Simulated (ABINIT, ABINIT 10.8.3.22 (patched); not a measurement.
# BaLiF3 (Pm-3m): changed settings of a GW run in ABINIT

What do changed inputs do to GW on BaLiF3 (Pm-3m)?

Calculated with ABINIT 10.8.3.22 (patched build); LDA and many-body steps on it, plane waves.

Most raw output is cut from this account.

## (1) The starting structure

Symmetry: Pm-3m, No. 221, cubic system. Conventional cell: a = 3.989 Å, b = 3.989 Å, c = 3.989 Å, α = 90.00°, β = 90.00°, γ = 90.00°. Nearest to Ba lie 12 F at 2.82 Å. Nearest to Li lie 6 F at 1.99 Å. Nearest to F lie 2 Li at 1.99 Å and 4 Ba at 2.82 Å. Farther neighbours and most contacts between anions are not listed.

The cell and positions are those that the Materials Project relaxed with its own functionals (PBE, PBE+U or r2SCAN), kept fixed. Spin-orbit coupling is left out unless a step names it.

## (2) Screening, 2×2×2 mesh, 38 bands, screening to 87.1 eV

This step: ABINIT 10.8.3.22 (patched build); RPA screening on LDA, plane waves, norm-conserving pseudopotentials.

The RPA dielectric matrix is built and inverted for each q.

run.abi

```
acell 3*1.0 Angstrom
rprim 
  3.988581640000 0.000000000000 0.000000000000
  0.000000000000 3.988581640000 0.000000000000
  0.000000000000 0.000000000000 3.988581640000
ntypat 3
znucl 56 3 9
natom 5
typat 1 2 3 3 3
xred 
  0.000000000000 0.000000000000 0.000000000000
  0.500000000000 0.500000000000 0.500000000000
  0.000000000000 0.500000000000 0.500000000000
  0.500000000000 0.500000000000 0.000000000000
  0.500000000000 0.000000000000 0.500000000000
pp_dirpath "pseudos"
pseudos "Ba.upf, Li.upf, F.upf"
ecut 36
ngkpt 2 2 2
nshiftk 1
shiftk 0 0 0
kptopt 1
chksymbreak 0
istwfk *1
occopt 1
irdwfk 1
optdriver 3
nband 38
ecuteps 3.2
inclvkb 2
awtr 1
symchi 1
indata_prefix "in"
outdata_prefix "out"
tmpdata_prefix "tmp"
```

Launch:

```bash
abinit run.abi > log
```

Wall time 6.3 s (1 MPI rank of Arm Neoverse V2, shared host); peak memory 0.18 GiB.

Numbers from this step:

- ε∞ with local fields, on this mesh, along the program's q direction: 2.636
- the same without local fields: 2.820
- plasma frequency: 27.18 eV
- plane waves in the screening matrix: 123

Local fields lower ε∞ by 7 %. On a Γ-centred mesh this coarse the value itself is usually too large, while a short band sum pulls it down.

## (3) Base

The self-energy is evaluated for the states that the input lists, and the levels follow from it, in one-shot runs by the linearised quasiparticle equation.

This step: G0W0 on LDA, plane waves, norm-conserving pseudopotentials.

Edit run.abi of step 2 so:

```diff
@@ -26,8 +26,15 @@
 irdwfk 1
-optdriver 3
+optdriver 4
 nband 38
+gwcalctyp 0
+ecutsigx 36
+symsigma 1
+nkptgw 1
+kptgw 
+  0.0000000000 0.0000000000 0.0000000000
+bdgw 
+  15 19
 ecuteps 3.2
-inclvkb 2
-awtr 1
-symchi 1
+irdscr 1
+ppmodel 1
 indata_prefix "in"
```

Launch:

```bash
abinit run.abi > log
```

Run time: 3.1 s. Hardware: 1 MPI rank; peak memory 0.22 GiB.

Numbers from this step:

* G0W0 gap on the points computed: 10.47 eV
* starting gap on the mesh: 6.550 eV
* k of the valence top: 0, 0, 0
* k of the conduction bottom: 0, 0, 0
* Z at the valence top: 0.802
* Z at the conduction bottom: 0.883
* least direct G0W0 gap on the computed points: 10.47 eV

The gap on the mesh goes from 6.55 eV to 10.47 eV, a correction of +3.92 eV.

## (4) Exchange cutoff

Edit run.abi of step 3 so:

```diff
@@ -29,3 +29,3 @@
 gwcalctyp 0
-ecutsigx 36
+ecutsigx 72
 symsigma 1
```

Launch:

```bash
abinit run.abi > log
```

The job ended after 3.7 s (1 MPI rank; peak memory 0.3 GiB).

Numbers from this step:

| Quantity | Value |
| --- | --- |
| G0W0 gap on the points computed | 10.48 eV |
| starting gap on the mesh | 6.550 eV |
| k of the valence top | 0, 0, 0 |
| k of the conduction bottom | 0, 0, 0 |
| Z at the valence top | 0.802 |
| Z at the conduction bottom | 0.883 |
| least direct G0W0 gap on the computed points | 10.48 eV |

## (5) Fewer bands in the self-energy

Edit run.abi of step 4 so:

```diff
@@ -27,5 +27,5 @@
 optdriver 4
-nband 38
+nband 23
 gwcalctyp 0
-ecutsigx 72
+ecutsigx 36
 symsigma 1
```

Launch:

```bash
abinit run.abi > log
```

The job ended after 2.9 s (1 MPI rank; peak memory 0.21 GiB).

Numbers from this step:

```yaml
g0w0_gap_on_the_points_computed: 10.97 eV
starting_gap_on_the_mesh: 6.550 eV
k_of_the_valence_top: 0, 0, 0
k_of_the_conduction_bottom: 0, 0, 0
z_at_the_valence_top: 0.807
z_at_the_conduction_bottom: 0.9
least_direct_g0w0_gap_on_the_computed_points: 10.97 eV
```

## (6) Smaller part of the screening matrix

Edit run.abi of step 5 so:

```diff
@@ -27,3 +27,3 @@
 optdriver 4
-nband 23
+nband 38
 gwcalctyp 0
@@ -36,3 +36,3 @@
   15 19
-ecuteps 3.2
+ecuteps 0.8
 irdscr 1
```

Launch:

```bash
abinit run.abi > log
```

It took 2.7 s on 1 MPI rank; peak memory 0.21 GiB.

This step gave:

```
G0W0 gap on the points computed              : 12.15 eV
starting gap on the mesh                     : 6.550 eV
k of the valence top                         : 0, 0, 0
k of the conduction bottom                   : 0, 0, 0
Z at the valence top                         : 0.865
Z at the conduction bottom                   : 0.889
least direct G0W0 gap on the computed points : 12.15 eV
```

## (7) Broadening of the poles

Edit run.abi of step 6 so:

```diff
@@ -36,5 +36,6 @@
   15 19
-ecuteps 0.8
+ecuteps 3.2
 irdscr 1
 ppmodel 1
+zcut 0.01 eV
 indata_prefix "in"
```

Launch:

```bash
abinit run.abi > log
```

The job ended after 3.1 s (1 MPI rank; peak memory 0.22 GiB).

Numbers from this step:

```yaml
g0w0_gap_on_the_points_computed: 10.47 eV
starting_gap_on_the_mesh: 6.550 eV
k_of_the_valence_top: 0, 0, 0
k_of_the_conduction_bottom: 0, 0, 0
least_direct_g0w0_gap_on_the_computed_points: 10.47 eV
```

Against G0W0 in ABINIT (2×2×2 mesh, 38 bands, screening to 87.1 eV, Godby-Needs plasmon pole), the gap moves by +0.000 eV.

## (8) Point off the mesh

Edit run.abi of step 7 so:

```diff
@@ -33,5 +33,5 @@
 kptgw 
-  0.0000000000 0.0000000000 0.0000000000
+  0.137 0.291 0
 bdgw 
-  15 19
+  17 18
 ecuteps 3.2
@@ -39,3 +39,2 @@
 ppmodel 1
-zcut 0.01 eV
 indata_prefix "in"
```

Launch:

```bash
abinit run.abi > log
```

Wall time 1.7 s (1 MPI rank); peak memory 0.05 GiB.

The run stopped with an error after 1.7 s.

The program's words: k-point [ 1.3700E-01,  2.9100E-01,  0.0000E+00]  not in the list of k points treated in the preparatory SCF run. Change kptgw, or shiftk of previous run.

The fault put into this input: point off the mesh.

## (9) Another k mesh than the file's

Edit run.abi of step 8 so:

```diff
@@ -18,3 +18,3 @@
 ecut 36
-ngkpt 2 2 2
+ngkpt 3 3 3
 nshiftk 1
@@ -33,5 +33,5 @@
 kptgw 
-  0.137 0.291 0
+  0.0000000000 0.0000000000 0.0000000000
 bdgw 
-  17 18
+  15 19
 ecuteps 3.2
```

Launch:

```bash
abinit run.abi > log
```

Elapsed: 1.7 s, on 1 MPI rank; peak memory 0.05 GiB.

The run stopped with an error after 1.7 s.

The program's words: hdr%kptrlatt_orig: [2, 0, 0, 0, 2, 0, 0, 0, 2] dtset%kptrlatt_orig: [3, 0, 0, 0, 3, 0, 0, 0, 3]

The fault put into this input: another k mesh than the file's.

## (10) Side by side

Times are wall times on 1 MPI rank of Arm Neoverse V2, shared host, good to a factor of about two. A run's time includes the screening step that it read.

```tsv
run	mesh	bands	screening cutoff (eV)	DFT gap (eV)	gap on the mesh (eV)	direct (eV)	ε∞ used	time
base	2×2×2	38	87.1	6.550	10.474	10.474	2.64	9.4 s
exchange cutoff	2×2×2	38	87.1	6.550	10.482	10.482	2.64	9.9 s
fewer bands in the self-energy	2×2×2	23	87.1	6.550	10.970	10.970	2.64	9.2 s
smaller part of the screening matrix	2×2×2	38	21.8	6.550	12.151	12.151	2.64	8.9 s
broadening of the poles	2×2×2	38	87.1	6.550	10.474	10.474	2.64	9.3 s
```

## (11) Results

```
base                                 : 10.474 eV
exchange cutoff                      : 10.482 eV
fewer bands in the self-energy       : 10.970 eV
smaller part of the screening matrix : 12.151 eV
broadening of the poles              : 10.474 eV
known limits                         : not at the basis limit; no spin-orbit coupling; coarse k mesh
```

What this shows: Exchange cutoff: +0.008 eV against base (keys changed: ecutsigx). Fewer bands in the self-energy: +0.496 eV against base (keys changed: nband). Smaller part of the screening matrix: +1.677 eV against base (keys changed: ecuteps). Broadening of the poles: no change against base (keys changed: zcut). Bands and cutoff are finite, so the gap is not at the basis limit. The miss can reach some tenths of an eV and take either sign; the mesh is an error of its own. In the G0W0 runs levels were corrected at 1 k point alone, so a gap called «on the mesh» is the least over those, and an edge elsewhere would be missed. The 2×2×2 mesh is coarse for this cell, which bears on the long-range parts of exchange and screening. This is the ideal cubic cell; many perovskites, halides above all, are cubic only on average, and local tilts or off-centring can widen the gap. The many-body steps are scalar-relativistic: spin-orbit coupling is not in them.

[Paths, hosts, dates, memory and timing lines, banners, echoed tables and standing remarks are left out of the program output.]

[Logs are printed without paths, hosts, clocks, repeated set-up lines and the standing remarks that a program may print on its own settings, such as how far it seeks lower states.]

[Runs of the session that timed out or met a known fault of the program may be left out.]

[Hosts, paths, dates, database ids (printed as entryN), source tags and the programs' standing remarks are cut or masked in the printed files.]

[G0W0 gaps are taken among the corrected bands and points alone; a level outside them can change the order at an edge.]

[Where the unnamed code stands beside ABINIT at settings called matched, ABINIT's density can come from a denser mesh and the files from another edition; pairs whose starting gaps differed by over 0.03 eV were left out, so agreement reads better than it is.]
